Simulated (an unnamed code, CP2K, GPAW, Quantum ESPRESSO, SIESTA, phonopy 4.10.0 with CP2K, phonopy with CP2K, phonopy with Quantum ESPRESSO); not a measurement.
# YB6 (Pm-3m): frozen phonons in the unit cell, part 2 of 2

Wanted: relaxed cell and Γ modes of YB6 (Pm-3m), from more than one program.

Quantum ESPRESSO 7.5; DFT LDA, plane waves, GBRV ultrasoft pseudopotentials (first level; the others are named where they enter).

So far. Step 2 (A probe with smearing): No gap opens on this mesh, so smearing is kept; the start stands at -6.3 GPa. Step 5 (Force constants by phonopy, Quantum ESPRESSO LDA (own …): The lowest optical mode at Γ lies at 111 cm⁻¹.

The database entry behind the starting cell differs from later determinations by our own check (about 0.3 % long, ideal inner coordinate), so it need not match the best structure at ambient conditions.

### Step 7. Atoms to rest in the given cell, GPAW LDA dzp

The cell is kept, and the atoms are brought to rest at this level, so that the force constants belong to its own geometry. Atomic orbitals (dzp) on a grid make a smaller and less complete basis than plane waves.

This step: DFT LDA, scalar-relativistic, numerical atomic orbitals (dzp), GPAW PAW setups (GPAW 26.7.0).

Input file relax.py:

```python
import os
import numpy as np
from ase.io import read, write
from gpaw import GPAW, FermiDirac
from ase.constraints import FixSymmetry
from ase.optimize import BFGS

def calculator(label):
    return GPAW(mode='lcao', basis='dzp', h=0.14, xc='LDA', kpts={'size': (10, 10, 10), 'gamma': True},
                occupations=FermiDirac(0.1), convergence={'density': 1e-7}, maxiter=200, txt=label + '.txt')

atoms = read('POSCAR')
atoms.set_constraint(FixSymmetry(atoms, symprec=1e-3))
atoms.calc = calculator('relax')
opt = BFGS(atoms, trajectory='relax.traj')
if not opt.run(fmax=0.002, steps=80):
    raise RuntimeError('relaxation not converged')
print('cell', atoms.cell.cellpar().round(4), 'volume per atom', round(atoms.get_volume() / len(atoms), 4))
```

Input file POSCAR:

```
Y  B 
 1.0000000000000000
     4.0441768000000007    0.0000000000000000    0.0000000000000000
     0.0000000000000000    4.0441768000000007    0.0000000000000000
     0.0000000000000000    0.0000000000000000    4.0441768000000007
 Y   B  
   1   6
Direct
  0.0000000000000000  0.0000000000000000  0.0000000000000000
  0.1989178000000000  0.5000000000000000  0.5000000000000000
  0.5000000000000000  0.1989178000000000  0.5000000000000000
  0.8010822000000001  0.5000000000000000  0.5000000000000000
  0.5000000000000000  0.8010822000000001  0.5000000000000000
  0.5000000000000000  0.5000000000000000  0.1989178000000000
  0.5000000000000000  0.5000000000000000  0.8010822000000001
```

The run is started by

```bash
$ mpirun -n 4 gpaw python relax.py
```

The program printed:

```text

```

The run was cut off at its time limit.

The time allotted to this level ran out, so this level gives no phonons.

### Step 8. Atoms to rest in the given cell, CP2K LDA DZVP-MOLOPT-SR-GTH

The cell is kept, and the atoms are brought to rest at this level, so that the force constants belong to its own geometry. Gaussian orbitals (DZVP-MOLOPT-SR-GTH) carry the states and a plane-wave grid the density; both limit the forces.

This step: DFT LDA, Gaussian and plane waves, DZVP-MOLOPT-SR-GTH basis, GTH pseudopotentials (CP2K 2026.2).

Input file relax.py:

```python
import os
import numpy as np
from ase.io import read, write
from ase.units import Rydberg
from ase.calculators.cp2k import CP2K
from ase.constraints import FixSymmetry
from ase.optimize import BFGS

INP = '''&FORCE_EVAL
 &DFT
  &XC
   &XC_FUNCTIONAL PADE
   &END
  &END
  &MGRID
   REL_CUTOFF 60
  &END
  &QS
   EPS_DEFAULT 1E-12
  &END
  &KPOINTS
   SCHEME MONKHORST-PACK 10 10 10
   GAMMA_CENTERED T
  &END
  &SCF
   EPS_SCF 2E-8
   SCF_GUESS ATOMIC
   ADDED_MOS 14
   &DIAGONALIZATION
   &END
   &MIXING
    METHOD BROYDEN_MIXING
    ALPHA 0.2
    NBUFFER 10
   &END
   &SMEAR
    METHOD FERMI_DIRAC
    ELECTRONIC_TEMPERATURE 1160
   &END
  &END
 &END
&END'''

def calculator(label):
    return CP2K(command='mpirun -n 4 cp2k.psmp -s', label=label, xc=None, basis_set='DZVP-MOLOPT-SR-GTH', basis_set_file='BASIS_MOLOPT',
                potential_file='GTH_POTENTIALS', pseudo_potential='GTH-PADE', cutoff=800 * Rydberg, max_scf=200,
                stress_tensor=False, print_level='MEDIUM', inp=INP)

atoms = read('POSCAR')
atoms.set_constraint(FixSymmetry(atoms, symprec=1e-3))
atoms.calc = calculator('relax')
opt = BFGS(atoms, trajectory='relax.traj')
if not opt.run(fmax=0.002, steps=80):
    raise RuntimeError('relaxation not converged')
print('cell', atoms.cell.cellpar().round(4), 'volume per atom', round(atoms.get_volume() / len(atoms), 4))
```

POSCAR is that of step 7.

The run is started by

```bash
$ python relax.py
```

The program printed:

```text
[clock times left out]
Step          Energy          fmax
BFGS:    0    -1512.299081        0.074904
BFGS:    1    -1512.299303        0.005744
BFGS:    2    -1512.299304        0.000004
cell [ 4.0442  4.0442  4.0442 90.     90.     90.    ] volume per atom 9.4491
```

No atom moved by 0.005 Å in the relaxation.

The free energy falls by 0.0 meV an atom, and the optimiser's largest gradient ends at 4.0e-6 eV/Å.

### Step 9. Displaced cells, CP2K LDA DZVP-MOLOPT-SR-GTH

Input file forces.py:

```python
import os
import numpy as np
from ase.io import read, write
from ase.units import Rydberg
from ase.calculators.cp2k import CP2K
from glob import glob

INP = '''&FORCE_EVAL
 &DFT
  &XC
   &XC_FUNCTIONAL PADE
   &END
  &END
  &MGRID
   REL_CUTOFF 60
  &END
  &QS
   EPS_DEFAULT 1E-12
  &END
  &KPOINTS
   SCHEME MONKHORST-PACK 10 10 10
   GAMMA_CENTERED T
  &END
  &SCF
   EPS_SCF 2E-8
   SCF_GUESS ATOMIC
   ADDED_MOS 14
   &DIAGONALIZATION
   &END
   &MIXING
    METHOD BROYDEN_MIXING
    ALPHA 0.2
    NBUFFER 10
   &END
   &SMEAR
    METHOD FERMI_DIRAC
    ELECTRONIC_TEMPERATURE 1160
   &END
  &END
 &END
&END'''

def calculator(label):
    return CP2K(command='mpirun -n 4 cp2k.psmp -s', label=label, xc=None, basis_set='DZVP-MOLOPT-SR-GTH', basis_set_file='BASIS_MOLOPT',
                potential_file='GTH_POTENTIALS', pseudo_potential='GTH-PADE', cutoff=800 * Rydberg, max_scf=200,
                stress_tensor=False, print_level='MEDIUM', inp=INP)

forces = []
for name in sorted(glob('POSCAR-*')):
    atoms = read(name, format='vasp')
    atoms.calc = calculator(name.replace('POSCAR', 'disp'))
    forces.append(atoms.get_forces())
    print(name, 'energy', round(atoms.get_potential_energy(), 6), 'eV  largest force', round(float(abs(forces[-1]).max()), 5), 'eV/A', flush=True)
    atoms.calc.close()
np.save('forces.npy', np.array(forces))
```

Input file POSCAR:

```
Y  B 
 1.0000000000000000
     4.0441768000000007    0.0000000000000000    0.0000000000000000
     0.0000000000000000    4.0441768000000007    0.0000000000000000
     0.0000000000000000    0.0000000000000000    4.0441768000000007
 Y   B  
   1   6
Direct
  0.0000000000000000  0.0000000000000000  0.0000000000000000
  0.1991635000000000  0.5000000000000000  0.5000000000000000
  0.5000000000000000  0.1991635000000000  0.5000000000000000
  0.8008365000000000  0.5000000000000000  0.5000000000000000
  0.5000000000000000  0.8008365000000000  0.5000000000000000
  0.5000000000000000  0.5000000000000000  0.1991635000000000
  0.5000000000000000  0.5000000000000000  0.8008365000000000
```

Input file displace.py:

```python
import phonopy
from phonopy.interface.calculator import read_crystal_structure, write_supercells_with_displacements

cell, info = read_crystal_structure('POSCAR', interface_mode='vasp')
ph = phonopy.Phonopy(cell, supercell_matrix=[1, 1, 1], primitive_matrix='P')
ph.generate_displacements(distance=0.01)
write_supercells_with_displacements('vasp', ph.supercell, ph.supercells_with_displacements)
ph.save('phonopy_disp.yaml')
print(len(ph.supercells_with_displacements), 'displaced supercells of', len(ph.supercell), 'atoms')
```

The run is started by

```bash
$ python displace.py
$ python forces.py
```

The program printed:

```text
POSCAR-001 energy -1512.299227 eV  largest force 0.01536 eV/A
POSCAR-002 energy -1512.297883 eV  largest force 0.30222 eV/A
POSCAR-003 energy -1512.297896 eV  largest force 0.30168 eV/A
```

Numbers from this step:

| Property | Result |
| --- | --- |
| net force left over, by displaced cell | 4.00e-5, 7.00e-5, 3.00e-5 eV/Å |

The largest force components lie between 0.015 and 0.30 eV/Å.

### Step 10. From forces to phonons, CP2K LDA DZVP-MOLOPT-SR-GTH

Input file phonons.py:

```python
import numpy as np
import phonopy

ph = phonopy.load('phonopy_disp.yaml', produce_fc=False, is_nac=False)
f = np.load('forces.npy')
ph.forces = f - f.mean(axis=1, keepdims=True)
ph.produce_force_constants()
ph.symmetrize_force_constants()
ph.run_qpoints([[0, 0, 0]])
print('THz', np.round(ph.qpoints.frequencies[0], 3))
ph.set_irreps([0, 0, 0], degeneracy_tolerance=0.05)
ph.show_irreps()
```

The run is started by

```bash
$ python phonons.py
```

The program printed:

```text
THz [-0.    -0.     0.     3.142  3.142  3.142 15.734 15.734 15.734 16.7
 16.7   16.7   21.924 21.924 21.924 26.659 26.659 26.659 36.629 36.629
 41.266]

-------------------------------
  Irreducible representations
-------------------------------
q-point: [0. 0. 0.]
Point group: m-3m
Point group at q-point: m-3m

Original rotation matrices:

     1         2         3         4         5         6
 --------  --------  --------  --------  --------  --------
  1  0  0  -1  0  0   0 -1  0   0  1  0  -1  0  0   1  0  0
  0  1  0   0 -1  0   1  0  0  -1  0  0   0 -1  0   0  1  0
  0  0  1   0  0 -1   0  0  1   0  0 -1   0  0  1   0  0 -1

     7         8         9        10        11        12
 --------  --------  --------  --------  --------  --------
  0  1  0   0 -1  0   1  0  0  -1  0  0   0 -1  0   0  1  0
 -1  0  0   1  0  0   0 -1  0   0  1  0  -1  0  0   1  0  0
  0  0  1   0  0 -1   0  0 -1   0  0  1   0  0 -1   0  0  1

    13        14        15        16        17        18
 --------  --------  --------  --------  --------  --------
 -1  0  0   1  0  0   0  1  0   0 -1  0   0  0  1   0  0 -1
  0  1  0   0 -1  0   1  0  0  -1  0  0   1  0  0  -1  0  0
  0  0 -1   0  0  1   0  0 -1   0  0  1   0  1  0   0 -1  0

    19        20        21        22        23        24
 --------  --------  --------  --------  --------  --------
  0  0  1   0  0 -1   0  0  1   0  0 -1   0  0  1   0  0 -1
  0 -1  0   0  1  0  -1  0  0   1  0  0   0  1  0   0 -1  0
  1  0  0  -1  0  0   0 -1  0   0  1  0  -1  0  0   1  0  0

    25        26        27        28        29        30
 --------  --------  --------  --------  --------  --------
  0  0 -1   0  0  1   0  0 -1   0  0  1   0  0 -1   0  0  1
  1  0  0  -1  0  0   0 -1  0   0  1  0  -1  0  0   1  0  0
  0 -1  0   0  1  0  -1  0  0   1  0  0   0  1  0   0 -1  0

    31        32        33        34        35        36
 --------  --------  --------  --------  --------  --------
  0  0 -1   0  0  1   0  1  0   0 -1  0   1  0  0  -1  0  0
[...]
37        38        39        40        41        42
 --------  --------  --------  --------  --------  --------
[...]
43        44        45        46        47        48
 --------  --------  --------  --------  --------  --------
[...]
Transformation matrix:

 1.000  0.000  0.000
 0.000  1.000  0.000
 0.000  0.000  1.000

Rotation matrices after transformation matrix:

     E         i        C4        S4       C4^2       sgh
 --------  --------  --------  --------  --------  --------
[...]
C4        S4       C4^2       sgh       C2        sgd
 --------  --------  --------  --------  --------  --------
[...]
C4^2       sgh       C2        sgd       C3        S6
 --------  --------  --------  --------  --------  --------
[...]
C2        sgd       C3        S6        C4        S4
 --------  --------  --------  --------  --------  --------
[...]
C3        S6        C2        sgd       C3        S6
 --------  --------  --------  --------  --------  --------
[...]
C4        S4        C3        S6        C4        S4
 --------  --------  --------  --------  --------  --------
[...]
0  1  0   0 -1  0   0  0  1   0  0 -1   0  0  1   0  0 -1
  1  0  0  -1  0  0   1  0  0  -1  0  0   0 -1  0   0  1  0

    C3        S6        C2        sgd       C3        S6
 --------  --------  --------  --------  --------  --------
  0 -1  0   0  1  0  -1  0  0   1  0  0   0 -1  0   0  1  0
  0  0  1   0  0 -1   0  0  1   0  0 -1   0  0 -1   0  0  1
 -1  0  0   1  0  0   0  1  0   0 -1  0   1  0  0  -1  0  0

    C2        sgd       C3        S6        C4        S4
 --------  --------  --------  --------  --------  --------
 -1  0  0   1  0  0   0  1  0   0 -1  0   1  0  0  -1  0  0
  0  0 -1   0  0  1   0  0 -1   0  0  1   0  0 -1   0  0  1
  0 -1  0   0  1  0  -1  0  0   1  0  0   0  1  0   0 -1  0

Character table:

  1 (  -0.000): T1u
    ( 3,   0.0) ( 3, 180.0) ( 1,   0.0) ( 1, 180.0) ( 1, 180.0) ( 1,   0.0)
    ( 1,   0.0) ( 1, 180.0) ( 1, 180.0) ( 1,   0.0) ( 1, 180.0) ( 1,   0.0)
    ( 1, 180.0) ( 1,   0.0) ( 1, 180.0) ( 1,   0.0) ( 0,   0.0) ( 0,   0.0)
    ( 1, 180.0) ( 1,   0.0) ( 0,   0.0) ( 0,   0.0) ( 1,   0.0) ( 1, 180.0)
    ( 0,   0.0) ( 0,   0.0) ( 1, 180.0) ( 1,   0.0) ( 0,   0.0) ( 0,   0.0)
    ( 1,   0.0) ( 1, 180.0) ( 0,   0.0) ( 0,   0.0) ( 1,   0.0) ( 1, 180.0)
    ( 0,   0.0) ( 0,   0.0) ( 1, 180.0) ( 1,   0.0) ( 0,   0.0) ( 0,   0.0)
    ( 1, 180.0) ( 1,   0.0) ( 0,   0.0) ( 0,   0.0) ( 1,   0.0) ( 1, 180.0)

  4 (   3.142): T1u
    ( 3,   0.0) ( 3, 180.0) ( 1,   0.0) ( 1, 180.0) ( 1, 180.0) ( 1,   0.0)
    ( 1,   0.0) ( 1, 180.0) ( 1, 180.0) ( 1,   0.0) ( 1, 180.0) ( 1,   0.0)
    ( 1, 180.0) ( 1,   0.0) ( 1, 180.0) ( 1,   0.0) ( 0,   0.0) ( 0,   0.0)
    ( 1, 180.0) ( 1,   0.0) ( 0,   0.0) ( 0,   0.0) ( 1,   0.0) ( 1, 180.0)
    ( 0,   0.0) ( 0,   0.0) ( 1, 180.0) ( 1,   0.0) ( 0,   0.0) ( 0,   0.0)
    ( 1,   0.0) ( 1, 180.0) ( 0,   0.0) ( 0,   0.0) ( 1,   0.0) ( 1, 180.0)
    ( 0,   0.0) ( 0,   0.0) ( 1, 180.0) ( 1,   0.0) ( 0,   0.0) ( 0,   0.0)
    ( 1, 180.0) ( 1,   0.0) ( 0,   0.0) ( 0,   0.0) ( 1,   0.0) ( 1, 180.0)

  7 (  15.734): T2u
[...]
10 (  16.700): T1g
[...]
13 (  21.924): T2g
[...]
16 (  26.659): T1u
[...]
19 (  36.629): Eg
[...]
21 (  41.266): A1g
    ( 1,   0.0) ( 1,   0.0) ( 1,   0.0) ( 1,   0.0) ( 1,   0.0) ( 1,   0.0)
    ( 1,   0.0) ( 1,   0.0) ( 1,   0.0) ( 1,   0.0) ( 1,   0.0) ( 1,   0.0)
    ( 1,   0.0) ( 1,   0.0) ( 1,   0.0) ( 1,   0.0) ( 1,   0.0) ( 1,   0.0)
    ( 1,   0.0) ( 1,   0.0) ( 1,   0.0) ( 1,   0.0) ( 1,   0.0) ( 1,   0.0)
    ( 1,   0.0) ( 1,   0.0) ( 1,   0.0) ( 1,   0.0) ( 1,   0.0) ( 1,   0.0)
    ( 1,   0.0) ( 1,   0.0) ( 1,   0.0) ( 1,   0.0) ( 1,   0.0) ( 1,   0.0)
    ( 1,   0.0) ( 1,   0.0) ( 1,   0.0) ( 1,   0.0) ( 1,   0.0) ( 1,   0.0)
    ( 1,   0.0) ( 1,   0.0) ( 1,   0.0) ( 1,   0.0) ( 1,   0.0) ( 1,   0.0)
```

Worked out from the results:

| Quantity | Value |
| --- | --- |
| highest optical zone-centre mode (no LO-TO term) | 1376 cm⁻¹ |
| lowest optical zone-centre mode | 104.8 cm⁻¹ |

No LO-TO term; unit eigenvectors of the mass-weighted matrix. The modes at Γ (shares of kinetic energy by element, %):

```tsv
mode	frequency (cm⁻¹)	symmetry	Y %	B %
1	0.0	T1u	58	42
2	0.0	T1u	58	42
3	0.0	T1u	58	42
4	104.8	T1u	42	58
5	104.8	T1u	42	58
6	104.8	T1u	42	58
7	524.8	T2u	0	100
8	524.8	T2u	0	100
9	524.8	T2u	0	100
10	557.1	T1g	0	100
11	557.1	T1g	0	100
12	557.1	T1g	0	100
13	731.3	T2g	0	100
14	731.3	T2g	0	100
15	731.3	T2g	0	100
16	889.3	T1u	0	100
17	889.3	T1u	0	100
18	889.3	T1u	0	100
19	1221.8	Eg	0	100
20	1221.8	Eg	0	100
21	1376.5	A1g	0	100
```

The highest optical mode goes from 1392 cm⁻¹ in the first level to 1376 cm⁻¹ in the same cell.

### Step 11. The two compared: Quantum ESPRESSO LDA GBRV ultrasoft 40 (own cell) and CP2K LDA DZVP-MOLOPT-SR-GTH 800

Both runs label their modes, so like is set beside like.

Worked out from the results:

```
root-mean-square difference : 7.48 cm⁻¹
largest difference          : 15.05 cm⁻¹
```

The 12 of 18 modes that differ most. Frequencies side by side:

```tsv
q (reciprocal lattice)	mode	Quantum ESPRESSO LDA GBRV ultrasoft 40 (own cell) (cm⁻¹)	CP2K LDA DZVP-MOLOPT-SR-GTH 800 (cm⁻¹)
0 0 0	7	531.1	524.8
0 0 0	8	531.1	524.8
0 0 0	9	531.1	524.8
0 0 0	13	737.4	731.3
0 0 0	14	737.4	731.3
0 0 0	15	737.4	731.3
0 0 0	16	898	889.3
0 0 0	17	898	889.3
0 0 0	18	898	889.3
0 0 0	19	1232	1222
0 0 0	20	1232	1222
0 0 0	21	1392	1376
```

The largest difference on the solved modes is 15.1 cm⁻¹, 1.1 % of the first level's highest frequency, on a mode that goes from 1392 to 1376 cm⁻¹.

### Step 12. The ladder

Results are set side by side.

Optical modes at the zone centre, no LO-TO term. Levels:

```tsv
level	volume (Å³/atom)	highest (cm⁻¹)	median (cm⁻¹)	lowest optical (cm⁻¹)	imaginary modes
Quantum ESPRESSO LDA GBRV ultrasoft 40 (own cell)	9.449	1392	645.8	110.6	0
CP2K LDA DZVP-MOLOPT-SR-GTH 800	9.449	1376	644.2	104.8	0
```

The highest mode spans 1376.5 to 1391.5 cm⁻¹ over the rows.

### Step 13. Summary of results

| Item | Value |
| --- | --- |
| space group after relaxation | Pm-3m |
| highest and lowest optical mode, Quantum ESPRESSO LDA GBRV ultrasoft 40 (own cell) | 1392 and 111 cm⁻¹ |
| highest and lowest optical mode, CP2K LDA DZVP-MOLOPT-SR-GTH 800 | 1376 and 105 cm⁻¹ |
| highest optical zone-centre mode (no LO-TO term) (first level) | 1392 cm⁻¹ |

What this shows: With Quantum ESPRESSO LDA the optical modes of YB6 at the zone centre run from 111 to 1392 cm⁻¹, so it is stable at Γ. In the first level's cell, CP2K LDA DZVP-MOLOPT-SR-GTH 800 misses Quantum ESPRESSO LDA GBRV ultrasoft 40 by 0.54 % of its highest frequency (root mean square). No phonons were obtained from SIESTA LDA TZP and GPAW LDA dzp. No row of the table has an imaginary mode at the zone centre; other wavevectors were not solved. These are harmonic frequencies at zero temperature: anharmonic shifts and linewidths and thermal expansion are left out. In a metal the frequencies hang on the k mesh and the smearing, most of all near Kohn anomalies. The runs are without spin polarisation, although the cell has an odd electron count or an open d or f shell, so a magnetic state was not tested. The unnamed code's run uses PAW files made for PBE under another functional. The electrons are smeared by 0.0999611 eV in the forces, which acts like an electron temperature; in a metal or semimetal, modes can move by several per cent with it and with the k mesh.

[Host names and launcher messages were left out of these logs when they were recorded.]

[Logs are printed without paths, hosts, clocks, repeated set-up lines and the standing remarks that a program may print on its own settings, such as how far it seeks lower states.]

[Hosts, paths, dates, database ids (printed as entryN), source tags and the programs' standing remarks are cut or masked in the printed files.]
